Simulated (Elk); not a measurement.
# Optical response of MoP

Aim: the dielectric function of MoP, and the optical constants that follow from it.

Calculated with Elk 11.2.3 (patched build); DFT, LDA, all-electron APW+lo, Dirac cores, scalar-relativistic bands, independent-particle optical response without local fields.

**1. The structure**

It takes space group P-6m2 (No. 187, hexagonal). The conventional cell has a = 3.223 Å, b = 3.223 Å, c = 3.191 Å, α = 90.00°, β = 90.00°, γ = 120.00°. Nearest to Mo lie 6 P at 2.45 Å. Nearest to P lie 6 Mo at 2.45 Å. Farther neighbours are not listed.

**2. Ground state**

The self-consistent density comes first; it also tells whether there is a gap, which decides the occupations and the need for a Drude term.

This step: DFT, LDA, all-electron APW+lo, Dirac cores, scalar-relativistic bands, ground state (Elk 11.2.3 (patched build)).

Input file elk.in:

```
tasks
  0
  120

xctype
  3

nempty
  12

lorbcnd
  .true.

rgkmax
  7.0

swidth
  0.0018375

maxscl
  100

epsengy
  1e-05

sppath
  './'

avec
  6.090587299672 0.000000000000 0.000000000000
  -3.045293649836 5.274603325483 0.000000000000
  0.000000000000 0.000000000000 6.030116063681

atoms
  2
  'Mo.in'
  1
  0.000000000000 0.000000000000 0.000000000000   0.000 0.000 0.000
  'P.in'
  1
  0.333333333333 0.666666666667 0.500000000000   0.000 0.000 0.000

ngridk
  12 12 10
```

On the command line:

```console
OMP_NUM_THREADS=4 elk
```

Numbers of over 12 decimals in the logs are rounded to 6 here.

Log:

```text
┌─────────────────────────┐
│ Elk code version 11.2.3 │
└─────────────────────────┘

All units are atomic (Hartree, Bohr, etc.)

┌─────────────────────────────────────────────────┐
│ Ground-state run starting from atomic densities │
└─────────────────────────────────────────────────┘

Lattice vectors :
   6.090587300       0.000000000       0.000000000
  -3.045293650       5.274603325       0.000000000
   0.000000000       0.000000000       6.030116064

Reciprocal lattice vectors :
   1.031622239      0.5956073774      -0.000000000
   0.000000000       1.191214755       0.000000000
   0.000000000      -0.000000000       1.041967558

Unit cell volume      :    193.7200837
Brillouin zone volume :    1.280456877

Muffin-tin inner radius fraction :   0.1000000000E-01

Nuclei treated as point charges

Species : 1 (Mo)
 parameters loaded from : Mo.in
 name : molybdenum
 nuclear charge    :   -42.00000000
 electronic charge :    42.00000000
 atomic mass :    174887.9214
 muffin-tin radius :    2.481930436
 number of radial points in muffin-tin :    597
 inner part over the whole radius :   0.9898853444E-02
 number on inner part of muffin-tin    :    424
 approximate nuclear radius :   0.8334154960E-04
 number of mesh points to nuclear radius :    211
 atomic positions (lattice), magnetic fields (Cartesian) :
  1 :   0.00000000  0.00000000  0.00000000    0.00000000  0.00000000  0.00000000

Species : 2 (P)
 parameters loaded from : P.in
 name : phosphorus
 nuclear charge    :   -15.00000000
 electronic charge :    15.00000000
 atomic mass :    56461.71230
 muffin-tin radius :    2.100094984
 number of radial points in muffin-tin :    397
 inner part over the whole radius :   0.9935635272E-02
 number on inner part of muffin-tin    :    277
 approximate nuclear radius :   0.6081821256E-04
 number of mesh points to nuclear radius :    125
 atomic positions (lattice), magnetic fields (Cartesian) :
  1 :   0.33333333  0.66666667  0.50000000    0.00000000  0.00000000  0.00000000

Total number of atoms per unit cell :    2
Total muffin-tin volume :    102.8385497
 ratio of muffin-tin to unit cell volume :   0.5308615798

Spin treatment :
 spin-unpolarised

Number of Bravais lattice symmetries :   24
Number of crystal symmetries         :   12
Crystal has no inversion symmetry
Complex Hermitian eigensolver will be used

k-point grid :     12    12    10
k-point offset :    0.000000000       0.000000000       0.000000000
k-point set is reduced with full crystal symmetry group
Total number of k-points :      186

Muffin-tin radius times maximum |G+k| :    7.000000000
 using average radius
Maximum |G+k| for APW functions       :    3.055417358
Maximum (1/2)|G+k|²                   :    4.667787615
Maximum |G| for potential and density :    12.00000000
Constant for pseudocharge density :    7
 order of it for each species :   14  14
 order of it for pair densities of each species (exact exchange by exxq0 0: 14) :   11   7
Radial integration step length :    1

G-vector grid sizes :     24    24    24
Number of G-vectors :     5681

Maximum angular momentum used for
 APW functions            :    8
 outer part of muffin-tin :    6
 inner part of muffin-tin :    2

Total nuclear charge    :   -57.00000000
Total core charge       :    38.00000000
Total valence charge    :    19.00000000
Total excess charge     :    0.000000000
Total electronic charge :    57.00000000

Effective Wigner radius, rₛ :   0.9326894429

Number of empty states         :     24
Total number of valence states :     34
Total number of core states    :     38

Conduction state local-orbitals added automatically
Third-order local-orbitals added for an l without core states : F
Total number of local-orbitals :    121

Exchange-correlation functional :      3     0     0
 Perdew-Wang/Ceperley-Alder, Phys. Rev. B 45, 13244 (1992)
 gradient requirement :    0
 local density approximation (LDA)

Smearing type :    3
 Fermi-Dirac
Smearing width :   0.1837500000E-02
Effective electronic temperature (K) :    580.2366081

Mixing type :    3
 Broyden mixing, J. Phys. A: Math. Gen. 17, L317 (1984)

Kohn-Sham potential initialised from atomic data

┌──────────────────────────────┐
│ Self-consistent loop started │
└──────────────────────────────┘

┌─────────────────┐
│ Loop number : 1 │
└─────────────────┘

Energies :
 Fermi                       :     0.319091
 sum of occupied eigenvalues :     -2592.8520749261
 electron kinetic            :      4529.9681316515
 core electron kinetic       :      4427.7876381076
 Coulomb                     :     -8775.3377084827
 Coulomb potential           :     -6939.5484685420
 nuclear-nuclear             :     -568.87943182364
 electron-nuclear            :     -9487.9452483216
 Hartree                     :      1281.4869716625
 Madelung                    :     -5305.5634742117
 xc potential                :     -183.27173803555
 exchange                    :     -136.53559124490
 correlation                 :     -5.070971
 electron entropic           :    -0.21865195562699E-03
 total energy                :     -4386.9763580982

Density of states at Fermi energy :    17.66380368
 (states/Hartree/unit cell)

Estimated indirect band gap :   0.2086878067E-02
 from k-point 33 to k-point 32
Estimated direct band gap   :   0.1974627944E-01
 at k-point 33

Charges :
 core                        :    38.00000000
 valence                     :    19.00000000
 interstitial                :    3.564967054
 muffin-tins (core leakage)
  species : 1 (Mo)
   atom 1                    :    39.80879681     ( -0.4336905647E-05)
  species : 2 (P)
   atom 1                    :    13.62623614     (  0.5927022843E-03)
 total in muffin-tins        :    53.43503295
 total calculated charge     :    56.99791645
 total charge                :    57.00000000
 error                       :   0.2083547999E-02

┌─────────────────┐
│ Loop number : 2 │
└─────────────────┘

Energies :
 Fermi                       :     0.319501
 sum of occupied eigenvalues :     -2592.8852799112
 electron kinetic            :      4529.9490012244
 core electron kinetic       :      4427.8081723218
 Coulomb                     :     -8775.4576687826
 Coulomb potential           :     -6939.4204228076
 nuclear-nuclear             :     -568.87943182364
 electron-nuclear            :     -9488.3215391226
 Hartree                     :      1281.7433021637
 Madelung                    :     -5305.7474573788
 xc potential                :     -183.41385832800
 exchange                    :     -136.54273241625
 correlation                 :     -5.071175
 electron entropic           :    -0.22099823908002E-03
 total energy                :     -4387.1227956560

Density of states at Fermi energy :    17.89022472
 (states/Hartree/unit cell)

Estimated indirect band gap :   0.2083818677E-02
 from k-point 33 to k-point 32
Estimated direct band gap   :   0.2003012066E-01
 at k-point 33

Charges :
 core                        :    38.00000000
 valence                     :    19.00000000
 interstitial                :    3.560606612
 muffin-tins (core leakage)
  species : 1 (Mo)
   atom 1                    :    39.82506629     ( -0.4339075197E-05)
  species : 2 (P)
   atom 1                    :    13.61432710     (  0.5930246207E-03)
 total in muffin-tins        :    53.43939339
 total calculated charge     :    56.99791792
 total charge                :    57.00000000
 error                       :   0.2082075455E-02

RMS change in Kohn-Sham potential (target) :   0.2246554883     (  0.1000000000E-05)
Absolute change in total energy (target)   :   0.1464375578     (  0.1000000000E-04)

[... 13 loops left out ...]

┌──────────────────┐
│ Loop number : 16 │
└──────────────────┘

Energies :
 Fermi                       :     0.437441
 sum of occupied eigenvalues :     -2587.9704552119
 electron kinetic            :      4534.7101845365
 core electron kinetic       :      4428.2763006974
 Coulomb                     :     -8779.3195578442
 Coulomb potential           :     -6934.6955126638
 nuclear-nuclear             :     -568.87943182364
 electron-nuclear            :     -9501.0778466841
 Hartree                     :      1290.6377206636
 Madelung                    :     -5311.9718015123
 xc potential                :     -187.98512708473
 exchange                    :     -136.80746877550
 correlation                 :     -5.079132
 electron entropic           :    -0.26734457817129E-03
 total energy                :     -4386.4962412784

Density of states at Fermi energy :    24.22452271
 (states/Hartree/unit cell)

Estimated indirect band gap :   0.1530293233E-02
 from k-point 146 to k-point 94
Estimated direct band gap   :   0.2652126190E-01
 at k-point 31

Charges :
 core                        :    38.00000000
 valence                     :    19.00000000
 interstitial                :    3.383386738
 muffin-tins (core leakage)
  species : 1 (Mo)
   atom 1                    :    40.36962201     ( -0.4399460057E-05)
  species : 2 (P)
   atom 1                    :    13.24699126     (  0.5751812693E-03)
 total in muffin-tins        :    53.61661326
 total calculated charge     :    56.99809199
 total charge                :    57.00000000
 error                       :   0.1908012061E-02

RMS change in Kohn-Sham potential (target) :   0.5788606304E-07 (  0.1000000000E-05)
Absolute change in total energy (target)   :   0.4002069545E-05 (  0.1000000000E-04)

Convergence targets achieved

┌──────────────────┐
│ Loop number : 17 │
└──────────────────┘

Energies :
 Fermi                       :     0.437441
 sum of occupied eigenvalues :     -2587.9704580491
 electron kinetic            :      4534.7101806601
 core electron kinetic       :      4428.2762967117
 Coulomb                     :     -8779.3195570756
 Coulomb potential           :     -6934.6955121737
 nuclear-nuclear             :     -568.87943182364
 electron-nuclear            :     -9501.0778456990
 Hartree                     :      1290.6377204470
 Madelung                    :     -5311.9718009888
 xc potential                :     -187.98512653551
 exchange                    :     -136.80746876748
 correlation                 :     -5.079132
 electron entropic           :    -0.26734454945335E-03
 total energy                :     -4386.4962443789

Density of states at Fermi energy :    24.22451930
 (states/Hartree/unit cell)

Estimated indirect band gap :   0.1530304635E-02
 from k-point 146 to k-point 94
Estimated direct band gap   :   0.2652127196E-01
 at k-point 31

Charges :
 core                        :    38.00000000
 valence                     :    19.00000000
 interstitial                :    3.383386698
 muffin-tins (core leakage)
  species : 1 (Mo)
   atom 1                    :    40.36962198     ( -0.4399459378E-05)
  species : 2 (P)
   atom 1                    :    13.24699132     (  0.5751812231E-03)
 total in muffin-tins        :    53.61661330
 total calculated charge     :    56.99809199
 total charge                :    57.00000000
 error                       :   0.1908011677E-02

┌──────────────────────────────┐
│ Self-consistent loop stopped │
└──────────────────────────────┘

Warning : core states of species 2 leak from the muffin-tin :   0.5751812231E-03

Wrote STATE.OUT
```

Elapsed: 35 s, on 4 threads of Arm Neoverse N1, shared host; peak memory 0.09 GiB; 2.2 min of CPU time.

This step gave:

```
total energy           : -4386 Ha
Fermi energy           : 11.90 eV
DOS at the Fermi level : 0.8902 states/eV/cell
```

There are states at the Fermi level within the smearing, so the occupations stay smeared and the carriers get a Drude term.

**3. Independent particles**

With the density converged, the vertical transitions are summed over the zone.

This step: DFT, LDA, all-electron APW+lo, Dirac cores, scalar-relativistic bands, independent-particle optical response without local fields (Elk 11.2.3 (patched build)).

elk.in: that of step 2 with these lines changed.

```diff
@@ -1,4 +1,10 @@
 tasks
-  0
-  120
+  121
+
+optcomp
+  1 1
+  3 3
+
+intraband
+  .true.
 
@@ -17,9 +23,7 @@
 swidth
-  0.0018375
+  0.0055124
 
-maxscl
-  100
-
-epsengy
-  1e-05
+wplot
+  400 100 0
+  0.0 0.58799
```

On the command line:

```console
OMP_NUM_THREADS=4 elk
```

Log:

```text
┌─────────────────────────────────┐
│ Elk code version 11.2.3 started │
└─────────────────────────────────┘

┌────────────────────┐
│ Current task : 121 │
└────────────────────┘
Info(checkmt): changed muffin-tin radius of species 1 (Mo) from   2.6000 to   2.4819
Info(checkmt): changed muffin-tin radius of species 2 (P) from   2.2000 to   2.1001

Info(dielectric):
 dielectric tensor written to EPSILON_ij.OUT
 optical conductivity written to SIGMA_ij.OUT
 plasma frequency written to PLASMA_ij.OUT
 for components
  i = 1, j = 1
  i = 3, j = 3

┌──────────────────┐
│ Elk code stopped │
└──────────────────┘
```

Elapsed: 4.8 s, on 4 threads; peak memory 0.04 GiB; 19 s of CPU time.

Read-outs, printed or worked out from the files:

| Quantity | Value |
| --- | --- |
| Drude plasma energy, first axis | 5.263 eV |

The Im ε has structure finer than the step of the table below, so its rows give means over 0.5 eV, whole bins alone (the curve runs from 0.32 to 16.0 eV). Peaks (eV: height): E ∥ x 2.60: 19.4, 6.12: 15.8; E ∥ z 1.80: 21.7, 2.92: 18.9, 5.40: 27.0.

Sum at mesh points, not converged in k. Table of Im ε by photon energy; means over each step:

```csv
photon energy (eV),E ∥ x,E ∥ z
1.0,17.3,8.14
1.5,10.5,11.4
2.0,15.8,17.9
2.5,17.9,14.4
3.0,15.7,17.2
3.5,9.63,14.6
4.0,8.62,12.0
4.5,9.38,16.2
5.0,13.8,24.3
5.5,13.1,23.1
6.0,15.0,14.7
6.5,14.4,11.6
7.0,11.2,8.43
7.5,8.94,6.51
8.0,5.42,6.75
8.5,4.49,6.86
9.0,4.30,6.49
9.5,4.87,5.16
10.0,5.69,4.36
10.5,5.20,4.13
11.0,4.45,3.23
11.5,4.44,3.26
12.0,3.99,2.62
12.5,3.35,2.24
13.0,2.73,2.44
13.5,2.18,1.56
14.0,1.72,1.28
14.5,1.31,0.989
15.0,1.05,0.715
15.5,0.868,0.756
```

Values under 1 per cm are given as 1; sum at mesh points, not converged in k. Absorption coefficient against photon energy:

```csv
photon energy (eV),E ∥ x (1/cm),E ∥ z (1/cm)
0.480,4.5e5,5.4e5
1.000,3.6e5,3.6e5
1.480,2.2e5,1.9e5
2.000,4.2e5,5.1e5
2.480,5.8e5,4.5e5
3.000,7.9e5,7.6e5
3.480,6.9e5,7.9e5
4.000,6.4e5,7.3e5
4.480,6.6e5,8.2e5
5.000,1.1e6,1.6e6
5.480,1.2e6,2.2e6
6.000,1.5e6,2.1e6
6.480,1.9e6,2.1e6
7.000,1.9e6,2.0e6
7.480,2.2e6,1.9e6
8.000,1.9e6,1.8e6
8.480,1.7e6,2.0e6
9.000,1.6e6,2.2e6
9.480,1.7e6,2.3e6
10.000,1.9e6,2.2e6
10.480,2.1e6,2.1e6
11.000,2.1e6,2.2e6
11.480,2.2e6,2.2e6
12.000,2.4e6,2.3e6
12.480,2.4e6,2.2e6
13.000,2.4e6,2.5e6
13.480,2.5e6,2.4e6
14.000,2.4e6,2.2e6
14.480,2.3e6,2.2e6
15.000,2.2e6,2.1e6
15.480,2.1e6,1.9e6
```

The loss function −Im 1/ε at q → 0 has structure finer than the step of the table below, so its rows give means over 0.5 eV, whole bins alone (the curve runs from 0.32 to 16.0 eV). Peaks (eV: height): E ∥ x 1.36: 0.104, 3.52: 0.105, 9.16: 0.216; E ∥ z 1.20: 0.169, 12.76: 0.222, 15.84: 0.357.

Sum at mesh points, not converged in k. Loss function −Im 1/ε at q → 0 against energy loss; means over each step:

```csv
energy loss (eV),E ∥ x,E ∥ z
1.0,0.0500,0.0655
1.5,0.0689,0.0457
2.0,0.0432,0.0476
2.5,0.0472,0.0443
3.0,0.0626,0.0483
3.5,0.0974,0.0585
4.0,0.0884,0.0589
4.5,0.0661,0.0381
5.0,0.0597,0.0382
5.5,0.0697,0.0404
6.0,0.0643,0.0563
6.5,0.0671,0.0651
7.0,0.0802,0.0784
7.5,0.0791,0.104
8.0,0.113,0.127
8.5,0.163,0.118
9.0,0.206,0.114
9.5,0.198,0.116
10.0,0.171,0.131
10.5,0.163,0.147
11.0,0.177,0.148
11.5,0.183,0.169
12.0,0.168,0.152
12.5,0.170,0.195
13.0,0.176,0.176
13.5,0.174,0.148
14.0,0.187,0.184
14.5,0.195,0.179
15.0,0.215,0.195
15.5,0.261,0.309
```

The reflectivity at normal incidence has structure finer than the step of the table below, so its rows give means over 0.5 eV, whole bins alone (the curve runs from 0.32 to 16.0 eV). Peaks (eV: height): E ∥ x 2.68: 49.4, 7.60: 59.6, 10.92: 45.5, 15.12: 64.6; E ∥ z 1.84: 50.2, 5.56: 63.5, 9.52: 57.0, 10.84: 58.4, 12.00: 59.9, 13.60: 68.7, 15.08: 71.5.

Sum at mesh points, not converged in k. The reflectivity at normal incidence by photon energy; means over each step:

```
photon energy (eV)  E ∥ x (%)  E ∥ z (%)
               1.0       60.9       67.0
               1.5       38.6       38.9
               2.0       44.5       46.8
               2.5       47.3       42.9
               3.0       47.7       46.3
               3.5       38.1       43.5
               4.0       33.6       39.6
               4.5       35.1       44.9
               5.0       42.5       53.6
               5.5       42.4       61.0
               6.0       46.5       59.8
               6.5       51.9       59.3
               7.0       52.5       59.1
               7.5       57.7       54.9
               8.0       55.7       46.7
               8.5       47.1       49.2
               9.0       38.5       51.6
               9.5       35.7       55.4
              10.0       37.5       54.5
              10.5       43.3       52.0
              11.0       44.3       55.9
              11.5       42.9       52.1
              12.0       48.5       58.3
              12.5       51.4       54.3
              13.0       53.8       55.6
              13.5       57.5       65.4
              14.0       59.2       63.4
              14.5       62.0       67.1
              15.0       63.0       69.5
              15.5       62.0       60.9
```

Optical constants at common wavelengths, from n + ik = √ε:

```csv
wavelength (nm),n x,k x,R (%) x,1/α x,n z,k z,R (%) z,1/α z
1550,2.18,4.435,70.7,28 nm,1.03,5.681,88.7,22 nm
633,3.95,2.005,44.6,25 nm,3.66,2.593,48.5,19 nm
532,3.71,2.311,46.1,18 nm,3.51,1.784,40.3,24 nm
450,3.28,2.692,48.7,13 nm,4.00,2.182,46.3,16 nm
405,3.01,2.712,48.6,12 nm,3.44,2.383,45.8,14 nm
365,2.34,2.125,40.3,14 nm,3.38,2.308,44.8,13 nm
193,2.61,2.923,51.6,5.3 nm,1.91,3.235,59.7,4.7 nm
```

In reflection the computed colour is light grey: x = 0.312, y = 0.320, luminous reflectivity 44 %.

**4. Results**

| Item | Value |
| --- | --- |
| Drude plasma energy, first axis | 5.26 eV |

In words: At this level (LDA, independent particles) MoP is a metal with a Drude plasma energy of 5.3 eV along x and 6.0 eV along z. The mesh is too coarse to trust the carriers' weight, the reflectivity or the colour to better than tens of per cent. Along x the bare Drude plasma energy is 5.3 eV; Re ε first rises through zero at 1.31 eV, far lower, because interband transitions screen the carriers. Im ε is 10.0 there, so the loss peak at that energy is weak. In reflection the computed colour is light grey: x = 0.312, y = 0.320, luminous reflectivity 44 %. The carriers' damping of 0.15 eV is typed, not computed; at 0.8 eV the carriers give 41 % of Im ε along the first axis; the rest comes from the sum over bands, which at low energy also holds close bands and the noise of the mesh. The sum runs over mesh points 0.20 Å⁻¹ apart with no interpolation, so peaks are partly noise of the mesh, and the Drude plasma energy, a sum over the Fermi surface, isn't converged.

[Machine, clock and banner lines and Python warnings are left out of the logs.]

[Logs are printed without paths, hosts, clocks, repeated set-up lines and the standing remarks that a program may print on its own settings, such as how far it seeks lower states.]

[Hosts, paths, dates, database ids (printed as entryN), source tags and the programs' standing remarks are cut or masked in the printed files.]
